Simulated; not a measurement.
# From PBE to G0W0: GaGeTe (layers cut from the bulk crystal), part 2 of 2

How far does one-shot GW move the PBE gap of GaGeTe (layers cut from the bulk crystal)?

PBE, then G0W0 on it, plane waves, PAW. Known limits of the many-body steps: finite bands, screening cutoff and k mesh; no spin-orbit coupling in G0W0; d shells not analysed; screening cutoff under 40 eV in some runs.

So far. Step 2 (Bands along the symmetry lines): Over mesh and path the gap is 0.908 eV, from k = (0.100, 0.000, 0.000) to k = Γ. The least direct gap found is 0.972 eV, at k = Γ. On the 6×6×1 mesh alone the same run gives 0.972 eV, so that mesh misses an edge of PBE: 0.972 − 0.908 = +0.064 eV. The program's warnings for this run: xc potential rough in thin density. Step 3 (G0W0 on the 6×6×1 mesh): Over 6 of 7 irreducible mesh points the G0W0 gap is 1.727 eV, direct, at k = Γ.

## Step 4: Spin-orbit coupling in PBE

This run has two-component orbitals with spin-orbit coupling.

This step: DFT, PBE with spin-orbit coupling, plane waves, PAW; PAW set soft_1.

File input.yaml:

```yaml
crystal:
  lattice:
    - [4.0721207881, 0.0, 0.0]
    - [-2.0360603941, 3.5265600498, 0.0]
    - [0.0, 0.0, 39.7]
  atoms:
    - { symbol: Te, position: [0.8863649167, 0.7727298333, 0.396238935] }
    - { symbol: Ga, position: [0.21969825, 0.4393965, 0.4283536047] }
    - { symbol: Ge, position: [0.21969825, 0.4393965, 0.4898808998] }
    - { symbol: Ge, position: [0.5530315833, 0.1060631667, 0.5101191002] }
    - { symbol: Ga, position: [0.5530315833, 0.1060631667, 0.5716463953] }
    - { symbol: Te, position: [0.8863649167, 0.7727298333, 0.603761065] }
  periodic: [true, true, false]
kpoints:
  mp_grid: { grid: [6, 6, 1] }
  band_path:
    path:
      - [0, 0, 0]
      - [0.5, 0, 0]
      - [0.3333333333333, 0.3333333333333, 0]
      - [0, 0, 0]
    npoints: 10
hamiltonian:
  xc: pbe
  pseudopotentials: { kind: paw_fr, paw: { folder: soft_1 } }
scf:
  occupations: { method: fermi_dirac, width: 0.02 }
  n_extra_bands: 12
magnetization:
  noncollinear: true
  spin_orbit: true
output:
  eigenvalues: true
  write_density: true
  write_potential: true
  elf: true
  volumetric_format: npy
```

Started as:

```sh
$ dft run input.yaml --threads 4 --pin off --max-ram 17510MiB --backend cpu --events-out ev --progress --plain --runs-dir out
```

Numbers of over 12 decimals in the logs are rounded to 6 here.

The log of the run:

```text
[...]
non-collinear run that drives no moment, with spin-orbit: no starting moment large enough to seed its density (crystal.atoms[].spin), no starting occupations that ask for one, no magnetisation constraint and no magnetic field, so the semilocal B_xc is pinned to zero
Crystal: 6 atoms, lattice volume = 570.115 Å³
Basis set: ecut = 420 eV, 11125 PW (Γ)
Bands: 98, of which v1, the nominal top of the filled ones, is band 86 counted from 1 (85 counted from 0)
Symmetry: 12 space group operations + 12 with time reversal
[...]
k-points: 7 of 36
Projection manifold: j_resolved (fully-relativistic pseudo-atomic orbitals)
[...]
SCF iter   1: F=—  HF=-30123.533300 eV  |F-HF|=—  |Δ(HF+E_count)|=         —  Δρ=1.59e-2  dr2=1.73e0  dr2_m=0.00e0 (ungated)  ethr=1.99e-3  |M|=0.00e0 ∫|m|=0.00e0 μB  |m|>n=0.0e0 m-floor=0.0e0 τ_xc=0.0e0  β_m=0.30  ⟨swp⟩=1.3  Hψ=2432  notcnv=0
[...]
spin=Noncollinear: Resta preconditioning applied to the charge; magnetization (m_x, m_y, m_z) channels mix plain (no charge-response kernel on spin).
SCF iter   2: F=—  HF=-30123.359441 eV  |F-HF|=—  |Δ(HF+E_count)|=   1.74e-1  Δρ=1.15e-2  dr2=5.89e-1  dr2_m=0.00e0 (ungated)  ethr=1.99e-3  |M|=0.00e0 ∫|m|=0.00e0 μB  |m|>n=0.0e0 m-floor=0.0e0 τ_xc=0.0e0  β_m=0.45  ⟨swp⟩=3.7  Hψ=601  notcnv=0  defer=8
[...]
SCF iter   9: F=-30123.329953 eV  HF=-30123.329953 eV  |F-HF|=9.55e-8  |Δ(HF+E_count)|=   1.57e-7  Δρ=3.31e-6  dr2=6.94e-8  dr2_m=0.00e0 (ungated)  ethr=1.16e-10  |M|=0.00e0 ∫|m|=0.00e0 μB  |m|>n=0.0e0 m-floor=0.0e0 τ_xc=0.0e0  ⟨swp⟩=15.9  Hψ=1655  notcnv=0
SCF 1 converged in 9 iterations: F = -30123.329953 eV  dr2 = 6.94e-8
[...]
SCF converged after 9 iterations
Magnetization: |M| = 0.0000 μB,  M = (+0.0000, +0.0000, +0.0000) μB
Absolute magnetization: 0.0000 μB (∫|m|)
  site 0: m = (+0.0000, +0.0000, +0.0000) μB, |m| = 0.0000 μB  (R = 1.10 Å)
  site 1: m = (+0.0000, +0.0000, +0.0000) μB, |m| = 0.0000 μB  (R = 1.01 Å)
  site 2: m = (+0.0000, +0.0000, +0.0000) μB, |m| = 0.0000 μB  (R = 1.01 Å)
  site 3: m = (+0.0000, +0.0000, +0.0000) μB, |m| = 0.0000 μB  (R = 1.01 Å)
  site 4: m = (+0.0000, +0.0000, +0.0000) μB, |m| = 0.0000 μB  (R = 1.01 Å)
  site 5: m = (+0.0000, +0.0000, +0.0000) μB, |m| = 0.0000 μB  (R = 1.10 Å)
Free energy (F): -30123.329953 eV
[...]
Internal energy: -30123.329953 eV  (E = F + TS)
E sigma→0 (E₀):  -30123.329953 eV
Fermi energy:    -4.482647 eV
[...]
--- Band table (eV; the first three rows and the last of 7) ---
  k-point 0: bands = [... 82 lower, -4.9033, -4.9033, -4.9003, -4.9003, -4.0774, -4.0774, -3.4450, -3.4450, ... 8 higher]
  k-point 1: bands = [... 82 lower, -5.4802, -5.4802, -5.0623, -5.0623, -3.0194, -3.0194, -2.6027, -2.6027, ... 8 higher]
  k-point 2: bands = [... 82 lower, -6.1145, -6.1145, -5.7009, -5.7009, -3.5721, -3.5721, -3.0737, -3.0737, ... 8 higher]
  k-point 6: bands = [... 82 lower, -6.8583, -6.8583, -6.5418, -6.5418, -2.9250, -2.9250, -2.7927, -2.7927, ... 8 higher]
  ° read free of the cell's end (the report's vacuum.weakly_bound_levels)
```

Elapsed: 2.8 min, on 4 threads of Arm Neoverse V1, shared host; peak memory 3.9 GiB.

Numbers from this step:

- filled bands: 86
- gap: 0.8095 eV
- valence top at: k = (0.050, 0.000, 0.000)
- conduction bottom at: Γ
- least direct gap: 0.8229 eV
- cell height: 39.7 Å
- thickness between outer atoms: 8.239 Å
- ionisation potential (top face): 4.887 eV
- electron affinity (top face): 4.077 eV

Over mesh and path the gap is 0.810 eV, from k = (0.050, 0.000, 0.000) to k = Γ. The least direct gap found is 0.823 eV, at k = Γ. On the 6×6×1 mesh alone the same run gives 0.823 eV, so that mesh misses an edge of PBE+SOC: 0.823 − 0.810 = +0.013 eV. PBE+SOC against PBE: 0.810 − 0.908 = −0.098 eV. Mesh, set of files and cutoff are the same, but the valence top lies at another k point, so this need not be the shift of one pair of states. The program's warnings for this run: xc potential rough in thin density.

## Step 5: Side by side

Each gap is the least one over the points named; times are wall times on shared hosts, not benchmarks. A G0W0 time includes the run's own self-consistent start. Rows marked * are further runs, not shown as steps, whose inputs differ from the G0W0 step on the same start in the columns given; solver thresholds can differ too. Rows marked ? have an edge level that the program doubts.

```csv
level,mesh,"files, cutoff","bands summed, screening",points,gap (eV),valence top,conduction bottom,least direct gap (eV),time
PBE,6×6×1,"soft_1 PAW, 420 eV",-,mesh and path,0.908,"(0.100, 0.000, 0.000)",Γ,0.972,10 s
PBE+SOC,6×6×1,"soft_1 PAW, 420 eV",-,mesh and path,0.810,"(0.050, 0.000, 0.000)",Γ,0.823,2.8 min
G0W0@PBE*?,6×6×1,"soft_1 PAW, 420 eV","154, 19.5 eV",6 of 7 irreducible mesh points,1.749,Γ,Γ,1.749,73 s
G0W0@PBE*,6×6×1,"soft_1 PAW, 420 eV","358, 39 eV",6 of 7 irreducible mesh points,1.670,Γ,Γ,1.670,3.2 min
G0W0@PBE,6×6×1,"soft_1 PAW, 420 eV","721, 65 eV",6 of 7 irreducible mesh points,1.727,Γ,Γ,1.727,12 min
G0W0@PBE*,3×3×1,"soft_1 PAW, 420 eV","358, 39 eV",2 of 3 irreducible mesh points,1.376,Γ,Γ,1.376,41 s
```

## Step 6: Outcome

```
PBE gap over mesh and path                       : 0.908 eV, from k = (0.100, 0.000, 0.000) to k = Γ
G0W0@PBE gap over 6 of 7 irreducible mesh points : 1.727 eV, direct, at k = Γ
PBE+SOC gap over mesh and path                   : 0.810 eV
GW settings                                      : 6×6×1 mesh, 678 empty bands, screening to 65 eV, PAW set soft_1 files
known limits                                     : finite bands, screening cutoff and k mesh; no spin-orbit coupling in G0W0; d shells not analysed; screening cutoff under 40 eV in some runs
```

In words: Over 6 of 7 irreducible mesh points the G0W0 gap is 1.727 eV, direct, at k = Γ. The PBE gap of this run on the mesh is 0.972 eV. Other states bound it: the two that bound the G0W0 gap lie 0.977 eV apart in PBE, so state for state the correction is 1.727 − 0.977 = +0.750 eV, while gap against gap it is 1.727 − 0.972 = +0.755 eV. The valence state moves by −5.395 − (−5.067) = −0.328 eV and the conduction state by −3.669 − (−4.090) = +0.421 eV, on the run's own scale; how far single levels stand from their limit in bands is not shown. Over mesh and path, PBE puts the valence top at k = (0.100, 0.000, 0.000), where no G0W0 correction was computed. The G0W0 gap over the whole zone is therefore not known from this run; at its settings it can only be equal to or under the 1.727 eV found, and no correction is carried over from another point. For the start itself the gap is 0.908 eV over mesh and path and 0.972 eV on the mesh of the G0W0 run. From 154 bands and 19.5 eV to 721 bands and 65 eV the gap moves by 1.727 − 1.749 = −0.022 eV (rung by rung 1.749, 1.670, 1.727 eV); bands and screening cutoff rise together, so their parts are not told apart. An edge row is in doubt in the run with 154 bands, so no limit is drawn and it is not known. With the 3×3×1 mesh in place of the 6×6×1 mesh and all else as in the G0W0@PBE row with 358 bands, the gap differs by 1.376 − 1.670 = −0.294 eV, and that of the start by 0.953 − 0.972 = −0.019 eV. PBE+SOC against PBE: 0.810 − 0.908 = −0.098 eV. Mesh, set of files and cutoff are the same, but the valence top lies at another k point, so this need not be the shift of one pair of states. What spin-orbit coupling does to the G0W0 levels was not computed, so no sum with the G0W0 gap is formed. The G0W0 runs are scalar-relativistic. One-shot GW is known to converge slowly in bands for compounds with shallow d shells. The cell holds Ga; the filling of the d shell and its place against the gap were not analysed here. G0W0 is shown with one set of atomic data (soft_1 PAW), so the error from the files is not known here. A screening cutoff under 40 eV is crude: G0W0@PBE with 154 bands at 19.5 eV and G0W0@PBE with 358 bands at 39 eV. Failed or unusable runs on PBE in this series, left out of the table: G0W0@PBE (6×6×1 mesh, soft_1 PAW files, 420 eV, 1246 empty bands) reached its time limit after 25 min.

[Paths, hosts, dates, memory and timing lines, banners, echoed tables and standing remarks are left out of the program output.]

[Logs are printed without paths, hosts, clocks, repeated set-up lines and the standing remarks that a program may print on its own settings, such as how far it seeks lower states.]

[Runs of the session that timed out or met a known fault of the program may be left out.]

[Cells called generated may have been cut or substituted from an entry of the Crystallography Open Database or the Materials Project.]

[Hosts, paths, dates, database ids (printed as entryN), source tags and the programs' standing remarks are cut or masked in the printed files.]
